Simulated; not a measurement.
# LiHg (Pm-3m): phonons along a line and the smearing

Does LiHg (Pm-3m) have a Kohn anomaly or a soft branch that a wide smearing hides?

Main program and level: unnamed code; DFT PBEsol, scalar-relativistic, plane waves, PAW.

## 1. Set-up

The structure is cubic, space group Pm-3m (No. 221). Conventional cell: a = 3.287 Å, b = 3.287 Å, c = 3.287 Å, α = 90.00°, β = 90.00°, γ = 90.00°. Nearest to Li lie 8 Hg at 2.85 Å. Hg has 8 Li at 2.85 Å nearest. Farther neighbours are not listed.

## 2. Relaxing cell and atoms

Lattice constant and positions set the bands and the force constants, so the cell is relaxed first.

File input.yaml:

```yaml
crystal:
  lattice:
    - [3.287, 0.0, 0.0]
    - [0.0, 3.287, 0.0]
    - [0.0, 0.0, 3.287]
  atoms:
    - { symbol: Li, position: [0.0, 0.0, 0.0] }
    - { symbol: Hg, position: [0.5, 0.5, 0.5] }
kpoints:
  mp_grid: { grid: [10, 10, 10] }
hamiltonian:
  xc: pbesol
scf:
  occupations: { method: gaussian, width: 0.1 }
output:
  forces: true
  stress: true
  eigenvalues: true
relax:
  adjacent_minimum: "off"
  f_tol: 0.005
  max_steps: 80
  cell: { stress_tol: 0.05 }
```

Launch:

```bash
$ dft run input.yaml --threads 4 --pin off --max-ram 8192MiB --backend cpu --events-out ev --progress --plain --runs-dir out
```

Numbers of over 12 decimals in the logs are rounded to 6 here.

What it wrote:

```text
[the first part of the log is left out]
  E_xc         = -230.690937
  E_vxc        = -276.971632  (∫ρ·V_xc dr)
  E_paw        = -9819.467395  (= ΣΔE_a)
  E_vpaw       = -454.605339  (= ΣTr[D̂ρ^β])
  E_aug_tail   = 0.000883  (compensation charges beyond the density's cutoff)
  E_ewald      = -2782.073799
  E_core_change = 0.328651  (= ΣΔE_core)
  E_smearing   = -0.002173  (= −TS)
  E_closure    = -0.000000  (closes the sum)
  Σ components = -13871.879983   (vs F -13871.879983, Δ=0.00e0)
--- Forces (eV/Å), atoms counted from 1 ---
  atom   1  Li    -0.00000000     0.00000000    -0.00000000
  atom   2  Hg    -0.00000000    -0.00000000     0.00000000
  max |Σ_I F_I| component: 9.45e-30 eV/Å
--- Stress (GPa, compression-positive) ---
       -0.042481       0.000000       0.000000
        0.000000      -0.042481      -0.000000
        0.000000      -0.000000      -0.042481
  P = ⅓ Tr σ = -0.0425 GPa (-0.425 kbar)
--- Band table (eV; the first three rows and the last of 56) ---
  k-point 0: bands = ["-103.8538", "-52.2123", "-52.2123", "-52.2123", "-34.0213", "3.1437", "3.5346", "3.5346", "4.8188", "4.8188", "4.8188", "16.7966", "16.7966", "16.7966", "22.0344", "22.0344"]
  k-point 1: bands = ["-103.8537", "-52.2139", "-52.2122", "-52.2122", "-34.0209", "3.2610", "3.5472", "3.6265", "4.7708", "4.7708", "4.8230", "15.8148", "17.0151", "17.0151", "21.9964", "22.6443"]
  k-point 2: bands = ["-103.8537", "-52.2180", "-52.2119", "-52.2119", "-34.0199", "3.4133", "3.5804", "4.0863", "4.6487", "4.6487", "4.8339", "13.9169", "17.6467", "17.6467", "21.8901", "22.7561"]
  k-point 55: bands = ["-103.8528", "-52.2261", "-52.2261", "-52.2261", "-34.0103", "3.6545", "3.6545", "3.6545", "5.3176", "5.3176", "12.8671", "13.9940", "13.9940", "13.9940", "16.8814", "16.8814"]
--- Relaxed structure (3 steps of the walk, 3 accepted, 1 SCFs on fresh bases) ---
  F+E_penalty+E_count = -13871.87998316 eV   max|allowed force component| = 4.741e-30 eV/Å   (the final SCF, on the basis selected at the relaxed cell)
  cell:  # Å, volume = 34.3986 Å³
    - [3.252223, 0, 0]
    - [0, 3.252223, 0]
    - [0, 0, 3.252223]
  atoms:
    - { symbol: Li, position: [0, 0, 0] }
    - { symbol: Hg, position: [0.5, 0.5, 0.5] }
```

It took 1.8 s on 4 threads of Arm Neoverse V2, shared host; peak memory 0.33 GiB.

Relaxation path:

```
step  energy less that of the first step (eV)  largest force component (eV/Å)  pressure (GPa)  volume (Å³)
   1                                   0.0000                          0.0000           -1.25        35.51
   2                                  -0.0043                          0.0000            0.55        33.93
   3                                  -0.0049                          0.0000           -0.04        34.40
   4                                  -0.0047                          0.0000           -0.04        34.40
```

The log counts 1 steps on a newly chosen plane-wave basis, not all of them marked here; energy and pressure can jump at such steps.

```
conventional cell, symmetrised  before  after  change
                         a (Å)   3.287  3.252  -1.1 %
                         b (Å)   3.287  3.252  -1.1 %
                         c (Å)   3.287  3.252  -1.1 %
              volume (Å³/atom)   17.76  17.20  -3.1 %
```

The relaxed structure:

```
Li Hg
1.0
     3.25222    0.00000    0.00000
     0.00000    3.25222    0.00000
     0.00000    0.00000    3.25222
Li Hg
1 1
Cartesian
  0.0000 0.0000 0.0000
  1.6261 1.6261 1.6261
```

This step gave:

```
pressure          : -0.04248 GPa
volume per atom   : 17.20 Å³
metallic on mesh  : yes
gap on the k-mesh : 0 eV
```

The largest force is now zero by symmetry and the largest stress component 0.042 GPa, small enough for phonons.

## 3. Phonons along a line: Fermi–Dirac smearing of 0.1 eV

Each wavevector is solved by itself, so no interpolation smooths a dip of the branch.

File input.yaml:

```yaml
crystal:
  lattice:
    - [3.2522226904, 0.0, 0.0]
    - [0.0, 3.2522226904, 0.0]
    - [0.0, 0.0, 3.2522226904]
  atoms:
    - { symbol: Li, position: [0.0, 0.0, 0.0] }
    - { symbol: Hg, position: [0.5, 0.5, 0.5] }
kpoints:
  mp_grid: { grid: [16, 16, 16] }
hamiltonian:
  xc: pbesol
scf:
  occupations: { method: fermi_dirac, width: 0.1 }
output:
  eigenvalues: true
phonons:
  method: dfpt
  qpoints:
    - [0, 0, 0]
    - [0.0, 0.0625, 0.0]
    - [0.0, 0.1875, 0.0]
    - [0.0, 0.3125, 0.0]
    - [0.0, 0.4375, 0.0]
```

What it wrote:

```text
[...]
Crystal: 2 atoms, lattice volume = 34.399 Å³
Basis set: ecut = 420 eV, 691 PW (Γ), exchange–correlation on 48×48×48 points (8 copies of the dense FFT grid, shifted against one another)
Bands: 16, of which v1, the nominal top of the filled ones, is band 12 counted from 1 (11 counted from 0)
Symmetry: 48 space group operations
k-points: 165 of 4096
[...]
SCF iter   1: F=—  HF=-13871.869369 eV  |F-HF|=—  |Δ(HF+E_count)|=         —  Δρ=3.20e-3  dr2=3.25e-3  ethr=1.77e-3  ⟨swp⟩=5.5  Hψ=12162  notcnv=0
[...]
SCF iter   7: F=-13871.867973 eV  HF=-13871.867973 eV  |F-HF|=1.82e-12  |Δ(HF+E_count)|=  5.49e-10  Δρ=1.25e-7  dr2=1.68e-12  ethr=1.00e-12  ⟨swp⟩=4.2  Hψ=12043  notcnv=0
SCF 1 converged in 7 iterations: F = -13871.867973 eV  dr2 = 1.68e-12
[...]
NSCF: frozen V_eff on 165 k-points
[...]
DFPT response loops at q = (0, 0, 0) (fractional): preconditioner auto → Kerker (q_TF=auto, 2.551 Å⁻¹) (partly filled bands, converged f_vac=0.000); β = 1.00, the filter's whole step (`scf.mixing.beta` (0.50) is not read by the response loops under this deck's `scf.mixing.preconditioner`; to damp them name `kerker` or `kerker_dos`, under which they read `scf.mixing.beta`, and type it under 1.00, their step now; both keys bind the ground state too); Broyden in place of MSR1
[...]
SCF converged after 7 iterations
Free energy (F): -13871.867973 eV
[...]
Internal energy: -13871.848723 eV  (E = F + TS)
E sigma→0 (E₀):  -13871.858348 eV
Entropy (-TS):   -0.019250 eV (-9.625 meV/atom)
Fermi energy:    11.527992 eV
[...]
--- Band table (eV; the first three rows and the last of 165) ---
  k-point 0: bands = [... 8 lower, 4.8237, 4.8237, 4.8237, 16.7968, 16.7968, 16.7968, 22.0355, 22.0355]
  k-point 1: bands = [... 8 lower, 4.8044, 4.8044, 4.8253, 16.3713, 16.8827, 16.8827, 22.0204, 22.3691]
  k-point 2: bands = [... 8 lower, 4.7504, 4.7504, 4.8301, 15.3770, 17.1364, 17.1364, 21.9764, 22.7387]
  k-point 164: bands = [... 8 lower, 5.3228, 5.3228, 12.8696, 13.9953, 13.9953, 13.9953, 16.8819, 16.8819]
--- Phonons (Γ-DFPT): 2 representative perturbations + reference (Σ response iterations 7) ---
  ASR residual: 8.395e-5 → 0.000e0 eV/Å²; symmetrization residual: 3.214e-7 eV/Å²
  ASR residual per site (eV/Å²): 3.43e-6 8.39e-5
  Γ frequencies (cm⁻¹): 0.00 0.00 0.00 278.95 278.95 278.95
  non-analytic LO–TO correction: not included (Born effective charges unavailable; polar crystals: no LO–TO splitting at Γ)
--- Phonons (arbitrary-q DFPT): 5 explicit q-points ---
  q = [0, 0, 0] (of the zone-centre solve; hermiticity 3.35e-7, symmetrization 2.00e-11): -0.00 -0.00 0.00 278.95 278.95 278.95
  q = [0, 0.0625, 0] (4 solved perturbations in 4032 linear systems a pass and spin channel, the states on 1296 of 4096 k-point pairs; hermiticity 2.07e-7, symmetrization 5.87e-12): 11.57 11.57 14.77 279.76 279.76 281.03
[...]
sum rule: each row above includes the acoustic sum rule's correction from the zone centre's row sums; it moved no ω² by more than (0.37 cm⁻¹)²
```

Wall time 2.6 min (4 threads); peak memory 1.6 GiB.

Each wavevector solved by linear response. Table of frequency by |q| along the line:

```
|q| along the line (Å⁻¹)  mode 1 = mode 2 (cm⁻¹)  mode 3 (cm⁻¹)  mode 4 = mode 5 (cm⁻¹)  mode 6 (cm⁻¹)
                   0.000                       0              0                     279            279
                   0.121                    11.6           14.8                     280            281
                   0.362                    32.0           40.5                     286            297
                   0.604                    45.8           57.3                     293            311
                   0.845                    52.2           66.0                     298            315
```

## 4. Wavevectors along a line: Fermi–Dirac smearing of 0.25 eV

The smearing blurs the Fermi surface that screens the phonons; a Fermi–Dirac width is an electronic temperature.

input.yaml: that of step 3 with these lines changed.

```diff
@@ -13,3 +13,3 @@
 scf:
-  occupations: { method: fermi_dirac, width: 0.1 }
+  occupations: { method: fermi_dirac, width: 0.25 }
 output:
```

Wider smearing eases the sum over k-points of a metal but moves the result away from its zero-temperature value.

What it wrote:

```text
band count auto-derived: 17 (N_el = 23.0; filled up to band 12; 16 by the electrons, moments and atoms)
[...]
Crystal: 2 atoms, lattice volume = 34.399 Å³
Basis set: ecut = 420 eV, 691 PW (Γ), exchange–correlation on 48×48×48 points (8 copies of the dense FFT grid, shifted against one another)
Bands: 17, of which v1, the nominal top of the filled ones, is band 12 counted from 1 (11 counted from 0)
[... 1 set-up line as in the run before ...]
k-points: 165 of 4096
[...]
SCF iter   1: F=—  HF=-13871.920058 eV  |F-HF|=—  |Δ(HF+E_count)|=         —  Δρ=3.12e-3  dr2=2.99e-3  ethr=1.77e-3  ⟨swp⟩=4.8  Hψ=12168  notcnv=0
[...]
SCF iter   7: F=-13871.918723 eV  HF=-13871.918723 eV  |F-HF|=1.82e-12  |Δ(HF+E_count)|=  2.95e-10  Δρ=1.41e-7  dr2=3.57e-12  ethr=1.00e-12  ⟨swp⟩=4.1  Hψ=12261  notcnv=0
SCF 1 converged in 7 iterations: F = -13871.918723 eV  dr2 = 3.57e-12
[...]
SCF converged after 7 iterations
Free energy (F): -13871.918723 eV
[...]
Internal energy: -13871.798183 eV  (E = F + TS)
E sigma→0 (E₀):  -13871.858453 eV
Entropy (-TS):   -0.120540 eV (-60.270 meV/atom)
Fermi energy:    11.537530 eV
[...]
--- Band table (eV; the first three rows and the last of 165) ---
  k-point 0: bands = [... 8 lower, 4.8270, 4.8270, 4.8270, 16.7969, 16.7969, 16.7969, 22.0362, 22.0362, ... 1 higher]
  k-point 1: bands = [... 8 lower, 4.8078, 4.8078, 4.8287, 16.3715, 16.8828, 16.8828, 22.0211, 22.3698, ... 1 higher]
  k-point 2: bands = [... 8 lower, 4.7537, 4.7537, 4.8334, 15.3774, 17.1365, 17.1365, 21.9770, 22.7393, ... 1 higher]
  k-point 164: bands = [... 8 lower, 5.3263, 5.3263, 12.8712, 13.9961, 13.9961, 13.9961, 16.8823, 16.8823, ... 1 higher]
[...]
ASR residual: 2.249e-5 → 0.000e0 eV/Å²; symmetrization residual: 2.210e-7 eV/Å²
  ASR residual per site (eV/Å²): 1.53e-5 2.25e-5
  Γ frequencies (cm⁻¹): 0.00 0.00 0.00 278.79 278.79 278.79
[...]
--- Phonons (arbitrary-q DFPT): 5 explicit q-points ---
[...]
```

Wall time 2.6 min (4 threads); peak memory 1.7 GiB; 10 min of CPU time.

Each wavevector solved by linear response. The frequency by |q| along the line:

```
|q| along the line (Å⁻¹)  mode 1 = mode 2 (cm⁻¹)  mode 3 (cm⁻¹)  mode 4 = mode 5 (cm⁻¹)  mode 6 (cm⁻¹)
                   0.000                       0              0                     279            279
                   0.121                    11.6           14.7                     280            281
                   0.362                    31.9           40.5                     285            296
                   0.604                    45.6           57.1                     292            310
                   0.845                    52.0           66.0                     297            316
```

Against step 3 (now smearing width 0.25 eV), the free energy moves by -25.4 meV an atom.

## 5. Phonons along a line: Fermi–Dirac smearing of 0.04 eV

The smearing blurs the Fermi surface that screens the phonons; a Fermi–Dirac width is an electronic temperature.

input.yaml: that of step 4 with these lines changed.

```diff
@@ -13,3 +13,3 @@
 scf:
-  occupations: { method: fermi_dirac, width: 0.25 }
+  occupations: { method: fermi_dirac, width: 0.04 }
 output:
```

Narrower smearing comes nearer the zero-temperature value but asks more of the mesh.

What it wrote:

```text
[...]
Crystal: 2 atoms, lattice volume = 34.399 Å³
Basis set: ecut = 420 eV, 691 PW (Γ), exchange–correlation on 48×48×48 points (8 copies of the dense FFT grid, shifted against one another)
Bands: 16, of which v1, the nominal top of the filled ones, is band 12 counted from 1 (11 counted from 0)
[... 1 set-up line as in the run before ...]
k-points: 165 of 4096
[...]
SCF iter   1: F=—  HF=-13871.861453 eV  |F-HF|=—  |Δ(HF+E_count)|=         —  Δρ=3.22e-3  dr2=3.35e-3  ethr=1.77e-3  ⟨swp⟩=5.9  Hψ=12558  notcnv=0
[...]
SCF iter   7: F=-13871.860033 eV  HF=-13871.860033 eV  |F-HF|=3.64e-12  |Δ(HF+E_count)|=  5.57e-10  Δρ=1.23e-7  dr2=1.79e-12  ethr=1.00e-12  ⟨swp⟩=4.9  Hψ=12460  notcnv=0
SCF 1 converged in 7 iterations: F = -13871.860033 eV  dr2 = 1.79e-12
[...]
SCF converged after 7 iterations
Free energy (F): -13871.860033 eV
[...]
Internal energy: -13871.857257 eV  (E = F + TS)
E sigma→0 (E₀):  -13871.858645 eV
Entropy (-TS):   -0.002776 eV (-1.388 meV/atom)
Fermi energy:    11.517496 eV
[...]
--- Band table (eV; the first three rows and the last of 165) ---
  k-point 0: bands = [... 8 lower, 4.8221, 4.8221, 4.8221, 16.7967, 16.7967, 16.7967, 22.0351, 22.0351]
  k-point 1: bands = [... 8 lower, 4.8029, 4.8029, 4.8238, 16.3712, 16.8826, 16.8826, 22.0201, 22.3688]
  k-point 2: bands = [... 8 lower, 4.7489, 4.7489, 4.8286, 15.3769, 17.1363, 17.1363, 21.9761, 22.7384]
  k-point 164: bands = [... 8 lower, 5.3212, 5.3212, 12.8687, 13.9949, 13.9949, 13.9949, 16.8818, 16.8818]
[...]
ASR residual: 8.623e-5 → 0.000e0 eV/Å²; symmetrization residual: 3.684e-7 eV/Å²
  ASR residual per site (eV/Å²): 3.06e-6 8.62e-5
  Γ frequencies (cm⁻¹): 0.00 0.00 0.00 278.83 278.83 278.83
[...]
--- Phonons (arbitrary-q DFPT): 5 explicit q-points ---
[...]
```

Run time: 2.5 min. Hardware: 4 threads; peak memory 1.6 GiB; 9.8 min of CPU time.

Each wavevector solved by linear response. Frequency against |q| along the line:

```
|q| along the line (Å⁻¹)  mode 1 = mode 2 (cm⁻¹)  mode 3 (cm⁻¹)  mode 4 = mode 5 (cm⁻¹)  mode 6 (cm⁻¹)
                   0.000                       0              0                     279            279
                   0.121                    11.7           15.1                     280            281
                   0.362                    32.2           40.3                     286            297
                   0.604                    46.0           58.1                     294            314
                   0.845                    52.3           65.8                     298            314
```

Against step 3 (now smearing width 0.04 eV), the free energy moves by +4.0 meV an atom.

## 6. Wavevectors along a line: Methfessel–Paxton smearing of 0.2 eV

The smearing blurs the Fermi surface that screens the phonons; a Methfessel–Paxton width blurs it less than a thermal one.

input.yaml: that of step 5 with these lines changed.

```diff
@@ -13,3 +13,3 @@
 scf:
-  occupations: { method: fermi_dirac, width: 0.04 }
+  occupations: { method: methfessel_paxton, width: 0.2 }
 output:
```

What it wrote:

```text
[...]
Crystal: 2 atoms, lattice volume = 34.399 Å³
Basis set: ecut = 420 eV, 691 PW (Γ), exchange–correlation on 48×48×48 points (8 copies of the dense FFT grid, shifted against one another)
Bands: 16, of which v1, the nominal top of the filled ones, is band 12 counted from 1 (11 counted from 0)
[... 1 set-up line as in the run before ...]
k-points: 165 of 4096
[...]
SCF iter   1: F=—  HF=-13871.859765 eV  |F-HF|=—  |Δ(HF+E_count)|=         —  Δρ=3.23e-3  dr2=3.36e-3  ethr=1.77e-3  ⟨swp⟩=4.8  Hψ=11675  notcnv=0
[...]
SCF iter   7: F=-13871.858340 eV  HF=-13871.858340 eV  |F-HF|=9.09e-12  |Δ(HF+E_count)|=  5.60e-10  S|Δr|=    0.00e0  Δρ=1.22e-7  dr2=1.61e-12  ethr=1.00e-12  ⟨swp⟩=5.0  Hψ=12515  notcnv=0
SCF 1 converged in 7 iterations: F = -13871.858340 eV  dr2 = 1.61e-12
[...]
SCF converged after 7 iterations
Stability not checked: this state was not tested for a lower state beside it, because cold or Methfessel-Paxton smearing, or corrected tetrahedra, fill the levels in a way that the test cannot read (fill_not_monotonic; see scf.lower_state_search)
Free energy (F): -13871.858340 eV
[...]
Internal energy: -13871.858415 eV  (E = F + TS)
E sigma→0 (E₀):  -13871.858359 eV
Entropy (-TS):   0.000075 eV (0.038 meV/atom)
Fermi energy:    11.519912 eV
[...]
--- Band table (eV; the first three rows and the last of 165) ---
  k-point 0: bands = [... 8 lower, 4.8221, 4.8221, 4.8221, 16.7967, 16.7967, 16.7967, 22.0351, 22.0351]
  k-point 1: bands = [... 8 lower, 4.8029, 4.8029, 4.8238, 16.3712, 16.8826, 16.8826, 22.0201, 22.3688]
  k-point 2: bands = [... 8 lower, 4.7488, 4.7488, 4.8285, 15.3769, 17.1363, 17.1363, 21.9761, 22.7384]
  k-point 164: bands = [... 8 lower, 5.3212, 5.3212, 12.8687, 13.9949, 13.9949, 13.9949, 16.8818, 16.8818]
[...]
ASR residual: 1.202e-4 → 0.000e0 eV/Å²; symmetrization residual: 3.159e-7 eV/Å²
  ASR residual per site (eV/Å²): 2.53e-6 1.20e-4
  Γ frequencies (cm⁻¹): 0.00 0.00 0.00 278.94 278.94 278.94
[...]
--- Phonons (arbitrary-q DFPT): 5 explicit q-points ---
[...]
```

It took 2.6 min on 4 threads; peak memory 1.6 GiB.

Each wavevector solved by linear response. The frequency by |q| along the line:

```
|q| along the line (Å⁻¹)  mode 1 = mode 2 (cm⁻¹)  mode 3 (cm⁻¹)  mode 4 = mode 5 (cm⁻¹)  mode 6 (cm⁻¹)
                   0.000                       0              0                     279            279
                   0.121                    11.7           14.9                     280            281
                   0.362                    32.1           40.4                     286            297
                   0.604                    45.9           57.8                     294            313
                   0.845                    52.2           65.9                     298            315
```

Against step 3 (now occupations Methfessel-Paxton and smearing width 0.2 eV), the free energy moves by +4.8 meV an atom.

## 7. Smearing and the soft branch

The lowest frequency by |q| along the line:

```
|q| along the line (Å⁻¹)  fermi dirac 0.1 eV, k 16x16x16 (cm⁻¹)  fermi dirac 0.25 eV, k 16x16x16 (cm⁻¹)  fermi dirac 0.04 eV, k 16x16x16 (cm⁻¹)  methfessel paxton 0.2 eV, k 16x16x16 (cm⁻¹)
                   0.000                                      0                                       0                                       0                                            0
                   0.121                                   11.6                                    11.6                                    11.7                                         11.7
                   0.362                                   32.0                                    31.9                                    32.2                                         32.1
                   0.604                                   45.8                                    45.6                                    46.0                                         45.9
                   0.845                                   52.2                                    52.0                                    52.3                                         52.2
```

## 8. Outcome

```
phonon run of the rows without a label of their own              : PBEsol, k 16×16×16
lowest branch at the last solved point, Fermi–Dirac 0.1 eV       : 52.2 cm⁻¹ at |q| = 0.845 Å⁻¹
lowest branch at the last solved point, Fermi–Dirac 0.25 eV      : 52.0 cm⁻¹ at |q| = 0.845 Å⁻¹
lowest branch at the last solved point, Fermi–Dirac 0.04 eV      : 52.3 cm⁻¹ at |q| = 0.845 Å⁻¹
lowest branch at the last solved point, Methfessel–Paxton 0.2 eV : 52.2 cm⁻¹ at |q| = 0.845 Å⁻¹
```

**Reading.** No branch softens by more than 4 % of the top frequency as the smearing narrows, so no anomaly that hangs on the smearing shows at these points. The line holds 5 wavevectors, so a narrow dip between them would be missed. Between Fermi–Dirac 0.25 eV and Fermi–Dirac 0.04 eV the largest change, with modes counted by rank of frequency, is in mode 6 at |q| = 0.604 Å⁻¹, from 310 to 314 cm⁻¹; the branches hardly feel the smearing. Where branches cross, a count by rank can hide a softening. At the narrowest width the k mesh may not resolve the Fermi surface, so part of the change can be mesh noise. Spin–orbit coupling, left out here, matters for Hg.

[Logs are printed without paths, hosts, clocks, repeated set-up lines and the standing remarks that a program may print on its own settings, such as how far it seeks lower states.]

[Hosts, paths, dates, database ids (printed as entryN), source tags and the programs' standing remarks are cut or masked in the printed files.]
